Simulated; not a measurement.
# Angle-resolved view of the (100) face of bcc Mo (10-atom slab), part 2 of 3

Aim: the bands that angle-resolved photoemission would see on the (100) face of bcc Mo (10-atom slab), and the vacuum level.

DFT, PBEsol, plane-wave PAW, default files, scalar-relativistic.

So far, work function, upper face (eV): step 2 (relaxing the atoms) 3.96.

## (3) Layer-resolved bands, DOS and potential

This is the main run. States are solved along the surface zone's path and weighed by where they lie along the normal, since photoemission sees the top layers.

input.yaml

```yaml
crystal:
  lattice:
    - [3.14683, 0.0, 0.0]
    - [0.0, 3.14683, 0.0]
    - [0.0, 0.0, 27.160735]
  atoms:
    - { symbol: Mo, position: [1.0, 1.0, 0.7523619347] }
    - { symbol: Mo, position: [0.5, 0.5, 0.7027785428] }
    - { symbol: Mo, position: [1.0, 1.0, 0.6433522287] }
    - { symbol: Mo, position: [0.5, 0.5, 0.586894648] }
    - { symbol: Mo, position: [1.0, 1.0, 0.528964883] }
    - { symbol: Mo, position: [0.5, 0.5, 0.471035117] }
    - { symbol: Mo, position: [1.0, 1.0, 0.413105352] }
    - { symbol: Mo, position: [0.5, 0.5, 0.3566477713] }
    - { symbol: Mo, position: [1.0, 1.0, 0.2972214572] }
    - { symbol: Mo, position: [0.5, 0.5, 0.2476380653] }
kpoints:
  mp_grid: { grid: [12, 12, 1] }
scf:
  occupations: { method: fermi_dirac, width: 0.05 }
  n_extra_bands: 10
hamiltonian:
  xc: pbesol
  pseudopotentials: { kind: paw }
output:
  forces: true
  write_potential: true
  volumetric_format: []
  efg: { contact_densities: true }
  dos:
    projected: true
    de: 0.05
    e_range: [-30, 12]
    method: { smearing: { sigma: 0.15, scheme: gaussian } }
  eigenstates:
    kpoints:
      - [0.5, 0.5, 0.0]
      - [0.475, 0.475, 0.0]
      - [0.45, 0.45, 0.0]
      - [0.425, 0.425, 0.0]
      - [0.4, 0.4, 0.0]
      - [0.375, 0.375, 0.0]
      # [... 40 more points ...]
      - [0.5, 0.42857143, 0.0]
      - [0.5, 0.46428571, 0.0]
    e_range: [-8.0, 4.0]
    unfold:
      supercell_matrix: [[1, 0, 0], [0, 1, 0], [0, 0, 1]]
      layers:
        axis: 3
        edges: [0.100367, 0.326935, 0.420702, 0.579298, 0.673064, 0.899632]
```

The run is started by

```console
dft run input.yaml --threads 4 --pin off --max-ram 12288MiB --backend cpu --events-out ev --progress --plain --runs-dir out
```

Numbers of over 12 decimals in the logs are rounded to 6 here.

The program printed:

```text
[...]
Mo: output.efg is read without spin–orbit coupling, which moves field gradients at and beside such atoms by some per cent and up to a factor of two; PAW files take it under magnetization.noncollinear and magnetization.spin_orbit
[...]
Crystal: 10 atoms, lattice volume = 268.960 Å³
Basis set: ecut = 420 eV, 5331 PW (Γ), exchange–correlation on 48×48×384 points (8 copies of the dense FFT grid, shifted against one another)
Bands: 80, of which v1, the nominal top of the filled ones, is band 70 counted from 1 (69 counted from 0)
Symmetry: 16 space group operations
[...]
k-points: 28 of 144
[...]
SCF iter   1: F=—  HF=-48970.341569 eV  |F-HF|=—  |Δ(HF+E_count)|=         —  Δρ=8.42e-3  dr2=1.01e0  ethr=1.77e-3  ⟨swp⟩=8.5  Hψ=10518  notcnv=0
[...]
SCF iter   8: F=-48970.298700 eV  HF=-48970.298700 eV  |F-HF|=8.08e-10  |Δ(HF+E_count)|=   2.03e-7  Δρ=3.54e-6  dr2=5.71e-8  ethr=7.14e-11  ⟨swp⟩=16.6  Hψ=19558  notcnv=0
SCF 1 converged in 8 iterations: F = -48970.298700 eV  dr2 = 5.71e-8
[...]
NSCF: frozen V_eff on 48 k-points
[...]
SCF converged after 8 iterations
Free energy (F): -48970.298700 eV
[...]
Internal energy: -48970.221308 eV  (E = F + TS)
E sigma→0 (E₀):  -48970.260004 eV
Entropy (-TS):   -0.077392 eV (-7.739 meV/atom)
Fermi energy:    10.517300 eV
[...]
--- Forces (eV/Å), atoms counted from 1 ---
  atom   1  Mo    -0.00000000     0.00000000     0.07601709
  atom   2  Mo     0.00000000     0.00000000    -0.03091790
  atom   3  Mo     0.00000000     0.00000000    -0.06210985
  atom   4  Mo     0.00000000     0.00000000     0.02572375
  atom   5  Mo    -0.00000000     0.00000000    -0.57168680
  atom   6  Mo     0.00000000     0.00000000     0.57168680
  atom   7  Mo     0.00000000     0.00000000    -0.02572375
  atom   8  Mo     0.00000000     0.00000000     0.06210985
  atom   9  Mo     0.00000000     0.00000000     0.03091790
  atom  10  Mo    -0.00000000     0.00000000    -0.07601709
  max |Σ_I F_I| component: 1.39e-17 eV/Å
--- PAW observables at the nuclei: V_zz in 10²¹ V/m², potentials from the cell's mean, atoms counted from 1 ---
  atom   1  Mo V_zz =   +12.246651   η = 0.0000   by run symmetry: allowed
            electrostatic potential = -6351.707775 V   contact ρ = 594324.057561 e/Å³
  atom   2  Mo V_zz =    +0.717420   η = 0.0000   by run symmetry: allowed
            electrostatic potential = -6351.636642 V   contact ρ = 594332.384311 e/Å³
  atom   3  Mo V_zz =    -1.643597   η = 0.0000   by run symmetry: allowed
            electrostatic potential = -6351.495713 V   contact ρ = 594327.150320 e/Å³
  atom   4  Mo V_zz =    +0.759364   η = 0.0000   by run symmetry: allowed
            electrostatic potential = -6351.541539 V   contact ρ = 594328.131605 e/Å³
  atom   5  Mo V_zz =    -0.188810   η = 0.0000   by run symmetry: allowed
            electrostatic potential = -6351.428697 V   contact ρ = 594328.269239 e/Å³
  atom   6  Mo V_zz =    -0.188810   η = 0.0000   by run symmetry: allowed
            electrostatic potential = -6351.428697 V   contact ρ = 594328.269239 e/Å³
  atom   7  Mo V_zz =    +0.759364   η = 0.0000   by run symmetry: allowed
            electrostatic potential = -6351.541539 V   contact ρ = 594328.131605 e/Å³
  atom   8  Mo V_zz =    -1.643597   η = 0.0000   by run symmetry: allowed
            electrostatic potential = -6351.495713 V   contact ρ = 594327.150320 e/Å³
  atom   9  Mo V_zz =    +0.717420   η = 0.0000   by run symmetry: allowed
            electrostatic potential = -6351.636642 V   contact ρ = 594332.384311 e/Å³
  atom  10  Mo V_zz =   +12.246651   η = 0.0000   by run symmetry: allowed
            electrostatic potential = -6351.707775 V   contact ρ = 594324.057561 e/Å³
--- Band table (eV; the first three rows and the last of 28) ---
  k-point 0: bands = [... 66 lower, 9.7027, 9.9076, 10.0463, 10.0463, 10.2501, 10.4997, 10.4999, 10.5103, ... 6 higher]
  k-point 1: bands = [... 66 lower, 9.9701, 9.9979, 10.0654, 10.2134, 10.3295, 10.3769, 10.5502, 10.5509, ... 6 higher]
  k-point 2: bands = [... 66 lower, 9.8139, 9.9286, 9.9468, 10.4923, 10.5267, 10.7305, 10.8838, 10.9216, ... 6 higher]
  k-point 27: bands = [... 66 lower, 11.2318, 11.2318, 11.9178, 11.9178, 12.3364, 12.3364, 12.5235, 12.5235, ... 6 higher]
```

It took 32 s on 4 threads of Arm Neoverse V1, shared host; peak memory 1.2 GiB; 2.1 min of CPU time.

In the SCF lines HF is the Harris–Foulkes energy and dr2 the Hartree energy of the density residual, in eV; the loop may stop once dr2 is under the threshold and the program's other checks hold. Hψ counts applications of the Hamiltonian.

This step gave:

* free energy: -48970.2987 eV
* energy at zero smearing: -48970.2600 eV
* smearing term TS: 0.07739 eV
* Fermi energy: 10.52 eV
* zero of energy: Fermi level
* share of occupied states in no projected shell: 0.0117 of the occupied states in the window
* DOS at the Fermi level: 9.047 states/eV/cell
* work function, upper face: 3.975 eV
* work function, lower face: 3.975 eV

A(k,E), total over k along the path and E. Zero: Fermi level.

Values in eV⁻¹, 12 rows by 16 columns, each cell a mean:
```
 2.3  3.5  1.9  2.6  5.2  6.1  5.5  6.2  8.9  7.0  5.7  5.3  5.0  4.0  2.3  2.6
 1.5  1.6  4.8  4.8  5.6  8.0  7.5  7.5  4.1  4.3  5.4  4.5  5.4  2.9  2.7  1.5
 1.9  2.7  0.8  1.2  2.9  5.5  9.2  7.3  5.5  5.8  4.5  4.2  4.1  4.9  3.9  2.0
 3.7  6.1  5.2  4.1  5.5  9.0  9.0  9.5  8.2  7.1  5.8  5.1  4.9  5.6  6.2  3.9
 7.0  6.3 10.5  8.5  8.3  3.0  1.1  1.9  6.0  5.2  5.4  5.9  4.6  3.6  3.3  6.5
11.6 11.1 10.7 11.8  4.8  3.3  3.0  2.6  2.2  4.8  7.6 10.0  9.9  9.8 12.1 11.8
 4.0  4.9  6.6  7.7  6.5  4.6  4.4  4.9  4.2  4.6  4.2  3.4  4.9  7.2  5.5  3.7
 2.9  3.5  3.3  3.4  6.1  4.7  4.7  4.5  7.0  5.5  4.3  3.4  6.0  5.9  4.0  2.9
 2.7  1.8  0.8  1.6  2.1  4.7  4.7  4.9  3.1  4.8  4.7  4.5  1.7  0.2  1.7  2.7
 0.1  0.1  0.1  0.2  1.6  1.4  1.4  1.3  1.7  0.4  0.2  0.2  0.1  0.1  0.1  0.1
 0.0  0.0  0.0  0.0  0.2  1.5  2.1  1.9  0.7  0.1  0.1  0.1  0.0  0.0  0.0  0.0
 0.0  0.0  0.0  0.0  0.0  0.1  0.5  0.2  0.1  0.0  0.0  0.0  0.0  0.0  0.0  0.0
```
Columns: k along the path (Å⁻¹) from 0 to 3.41; rows upwards: E (eV) from -7.7 to 0.981.

A(k,E), top over k along the path and E. Zero: Fermi level.

Values in eV⁻¹, 12 rows by 16 columns, each cell a mean:
```
0.34 1.30 0.58 0.88 0.93 1.26 1.20 1.38 1.67 0.93 0.90 1.07 0.95 1.13 0.85 0.38
0.28 0.28 1.89 1.92 2.05 2.24 2.34 1.92 0.76 0.72 0.85 0.81 1.43 0.93 0.58 0.27
0.38 0.40 0.18 0.37 0.90 1.50 2.25 2.05 1.69 1.28 0.95 0.80 0.85 1.17 0.74 0.40
1.05 1.72 1.22 0.91 0.73 1.30 1.07 1.36 1.53 1.56 1.34 1.18 0.84 0.94 1.46 1.09
2.11 1.62 2.34 1.59 1.60 0.50 0.15 0.25 1.01 1.20 1.26 1.35 1.13 0.64 0.97 1.99
1.68 1.69 1.76 2.38 1.19 0.81 0.67 0.61 0.50 0.83 1.43 1.99 1.98 2.15 2.20 1.71
0.71 0.84 1.06 1.30 1.25 0.97 1.01 1.11 1.25 1.37 0.93 0.48 0.82 1.34 0.87 0.65
0.52 0.53 0.43 0.47 1.02 1.03 1.03 0.98 1.12 0.79 0.77 0.72 1.00 0.65 0.58 0.51
0.20 0.14 0.07 0.15 0.36 0.77 0.76 0.81 0.53 0.65 0.65 0.63 0.18 0.03 0.13 0.19
0.01 0.01 0.01 0.02 0.17 0.26 0.34 0.28 0.23 0.04 0.02 0.02 0.02 0.01 0.01 0.01
0.01 0.01 0.01 0.01 0.02 0.13 0.31 0.22 0.05 0.01 0.01 0.01 0.01 0.01 0.01 0.01
0.00 0.00 0.00 0.01 0.01 0.01 0.04 0.02 0.01 0.01 0.01 0.01 0.01 0.01 0.00 0.00
```
Columns: k along the path (Å⁻¹) from 0 to 3.41; rows upwards: E (eV) from -7.7 to 0.981.

A(k,E), middle over k along the path and E. Zero: Fermi level.

Ten even steps from '_' (0.0 eV⁻¹) to '@' (6.2 eV⁻¹), each cell a mean:
```
..____________..--::--::::::--====--::--::::....::::______..
....____________::--....::::::--======--::::::--..______::..
____..__________..::==::..::--::::..::----::..________..____
..__..____________..::::::--..____..::..::::::::..____::__..
__......__________..::------..::..::..::..........__::....__
..____....__..____....++%%++--..::----......::::__----..__..
__....::........--==**++::==++++++--::::--::::--====::--..__
..::::--==----==++==::......----::::::::..______........::..
....::::==----==--....________::--..::::----::::..______....
------++**@@**--..______________..--::....----::::==++------
%%%%##++==--==--............________::--======++++====%%%%%%
----::----::::--::..________________................----::--
........::====--::::----::----..__..::..::::--====++--......
____....::....----::..______..--==--..::::::::::++--....____
____::::....____::--..::::::::::--::--::......::..__::::____
--::..______....__..--::::::--::..::--------::________..::--
______________..______..::....____..________________________
________________..______________..__________________________
__________________..__________..____________________________
____________________..______..______________________________
________________________..__________________________________
____________________________________________________________
```
Columns: k along the path (Å⁻¹) from 0 to 3.41; rows upwards: E (eV) from -7.7 to 0.981.

Peaks of A(k,E) at the labelled points: for each region the eleven nearest the zero at most, each over 6 % of that point's highest, and the highest may be left out; weight and spread sum the levels within three half widths or 0.3 eV, so near peaks share levels. Peaks of the spectral function, the first 40 of 80 rows:

```
point  weight on  E (eV)  A (1/eV)  weight near the peak  rms spread of levels (eV)
    M      total   -2.96     15.34                     6                      0.142
    M      total    -2.8     14.61                     4                      0.085
    M      total   -2.32     24.72                     4                      0.012
    M      total    -1.9     13.22                     2                          0
    M      total    -1.3     12.96                     2                          0
    M      total    -0.4     12.62                     2                          0
    M      total    0.72     12.79                     2                          0
    M        top   -2.96     2.733                 1.104                      0.142
    M        top    -2.8     2.989                 0.775                      0.085
    M        top   -2.32     7.667                  1.25                      0.012
    M        top    -1.9      4.37                 0.667                          0
    M        top    -1.3     3.455                 0.534                          0
    M        top    -0.4     2.461                 0.389                          0
    M        top    0.72     1.785                 0.275                          0
    M     middle   -3.14     3.673                 3.018                       0.15
    M     middle   -2.96      4.99                 1.636                       0.13
    M     middle    -2.8     4.436                  1.28                      0.085
    M     middle   -2.32     3.424                 0.538                      0.011
    M     middle    -1.9     2.295                 0.345                          0
    M     middle    -1.3     3.176                 0.491                          0
    M     middle    -0.4     2.898                 0.458                          0
    M     middle    0.72     5.296                 0.835                          0
    Γ      total    -1.3     28.38                     8                       0.07
    Γ      total   -1.16     21.41                     8                       0.07
    Γ      total   -0.84     19.32                     4                      0.098
    Γ      total    -0.6     9.361                     6                      0.165
    Γ      total   -0.48     14.46                     4                      0.122
    Γ      total   -0.26     8.434                     7                      0.203
    Γ      total   -0.02     25.44                     5                      0.102
    Γ      total    0.46     8.834                     4                       0.13
    Γ      total    0.52     9.072                     4                       0.13
    Γ      total    0.74     13.51                     4                       0.13
    Γ        top   -3.12     1.054                 0.801                      0.101
    Γ        top   -1.88     0.822                 0.118                          0
    Γ        top   -1.16      3.91                 0.945                      0.066
    Γ        top   -0.84     4.992                 0.973                      0.088
    Γ        top    -0.6     2.026                 1.619                      0.172
    Γ        top   -0.48     4.452                 1.006                      0.104
    Γ        top   -0.26     1.829                  2.38                      0.203
    Γ        top   -0.02     9.833                 1.734                      0.077
```

The DOS has structure finer than the step of the table below, so its rows give means over 0.5 eV, whole bins alone (the curve runs from -8.88 to 0.725 eV). Peaks (eV: height): total -3.77: 13.4, -2.98: 18.3, -1.48: 15.4, -0.47: 10.7; Mo 4d -3.77: 11.3, -2.98: 17.7, -1.48: 13.1, -0.47: 9.69; Mo 5s -4.88: 2.32, -4.47: 2.31, -3.88: 1.83, -1.48: 1.73; Mo 5p* -2.98: 0.305, -1.48: 0.563, -0.68: 0.443, 0.23: 0.499.

* holds the states left over by the projection beside any projected weight of its own. Table of DOS by E, zero at the Fermi level; means over each step; values in states/eV/cell:

```
E (eV)    total    Mo 4d    Mo 5s   Mo 5p*
  -8.0        0        0        0        0
  -7.5  0.00115        0  0.00114   8.2e-6
  -7.0    0.167   5.3e-4    0.165  0.00188
  -6.5    0.475  0.00722    0.458   0.0101
  -6.0    0.702   0.0327    0.648   0.0206
  -5.5     1.55    0.470     1.04   0.0425
  -5.0     6.62     4.69     1.83    0.103
  -4.5     10.9     8.65     2.03    0.176
  -4.0     11.8     10.1     1.52    0.202
  -3.5     11.7     10.3     1.19    0.201
  -3.0     16.7     16.0    0.462    0.282
  -2.5     12.3     11.6    0.379    0.241
  -2.0     12.2     10.9    0.909    0.328
  -1.5     13.7     11.8     1.46    0.494
  -1.0     6.77     5.71    0.731    0.331
  -0.5     10.1     8.99    0.707    0.371
   0.0     8.56     7.47    0.719    0.377
```

Sums over each group's atoms; a table of it gives point samples, which can step over narrow peaks. DOS of the group against E, zero at the Fermi level; 7 of 10 lines; values in states/eV:

```
E (eV)  other layers: Mo 4d  middle: Mo 4d  layer 1: Mo 4d  layer 3: Mo 4d  layer 2: Mo 4d  other layers: Mo 5s  middle: Mo 5s
 -8.82                    0              0               0               0               0                    0              0
 -8.43                    0              0               0               0               0                    0              0
 -7.83                    0              0               0               0               0                    0              0
 -7.42                    0              0               0               0               0               7.2e-5         5.8e-5
 -7.03               1.5e-4         3.7e-5          4.6e-5          2.5e-5          4.1e-5               0.0632         0.0508
 -6.42              0.00516        0.00191          8.7e-4          9.8e-4         0.00132                0.297          0.159
 -6.03               0.0109        0.00702         0.00191         0.00150         0.00252                0.261         0.0807
 -5.62               0.0405         0.0241         0.00508         0.00716          0.0100                0.393          0.229
 -5.03                 2.33           1.27           0.162           0.536           0.383                0.907          0.539
 -4.62                 3.79           1.72           0.317           0.920           0.795                 1.05          0.385
 -4.03                 4.80           2.44           0.455            1.08           0.927                0.687          0.280
 -3.62                 4.34           1.49           0.709            1.06            1.09                0.579          0.127
 -3.23                 7.34           3.10           0.910            1.61            1.74                0.459         0.0610
 -2.62                 6.30           2.40            1.18            1.14            1.62                0.163         0.0467
 -2.23                 4.72           2.17           0.953           0.821            1.14                0.312         0.0809
 -1.82                 5.96           2.82            1.23            1.08           0.946                0.555          0.212
 -1.23                 3.80           1.46           0.904           0.724           0.630                0.494          0.284
 -0.82                 3.39          0.973            1.10           0.521           0.566                0.421          0.141
 -0.42                 4.90          0.821            2.69           0.578           0.547                0.381         0.0704
 -0.03                 3.82           1.23            1.64           0.873           0.353                0.367         0.0947
  0.17                 3.30           1.08            1.39           0.641           0.411                0.348         0.0861
  0.57                 3.25           1.82           0.653           0.667           0.580                0.195         0.0383
```

This run's widths, added to any smearing of the DOS itself: Gaussian 0.45 eV, Lorentzian 0.1 eV plus 0.03 an eV of depth. The intensity by binding energy, zero at the Fermi level; values in % of the maximum within 13 eV:

```
binding energy (eV)  21.2 eV  60 eV  400 eV  1486.7 eV  9251.7 eV
               -1.0     1.26   1.35    1.26       1.26       1.48
               -0.5     3.13   3.46    3.13       3.10       3.59
                0.0     30.6   35.2    30.6       30.1       34.1
                0.5     61.0   71.0    61.0       59.7       66.7
                1.0     48.9   52.6    49.2       49.2       60.5
                1.5     76.7   78.1    77.2       78.1       95.9
                2.0     77.1   78.4    77.4       77.8       87.0
                2.5     83.1   85.3    83.1       82.6       81.9
                3.0     99.6   99.5    99.7       99.7       99.1
                3.5     75.5   76.4    76.0       76.7       91.1
                4.0     66.4   65.1    67.2       68.7       91.6
                4.5     54.7   53.1    55.8       57.9       89.1
                5.0     31.1   30.0    32.1       34.1       64.6
                5.5     8.63   8.69    9.31       10.5       31.6
                6.0     2.60   2.89    3.04       3.79       17.8
                6.5     1.38   1.59    1.66       2.15       11.3
                7.0    0.892  0.977    1.02       1.23       5.28
                7.5    0.642  0.660   0.677      0.738       1.86
                8.0    0.493  0.499   0.509      0.537       1.05
                8.5    0.392  0.396   0.403      0.421      0.749
```

[end of part 2 of 3]

[Logs are printed without paths, hosts, clocks, repeated set-up lines and the standing remarks that a program may print on its own settings, such as how far it seeks lower states.]

[Hosts, paths, dates, database ids (printed as entryN), source tags and the programs' standing remarks are cut or masked in the printed files.]

[Maps of the electrostatic potential energy from the program leave out the sawtooth potential of an applied field or a dipole correction, so their vacuum need not be flat; work functions include it.]
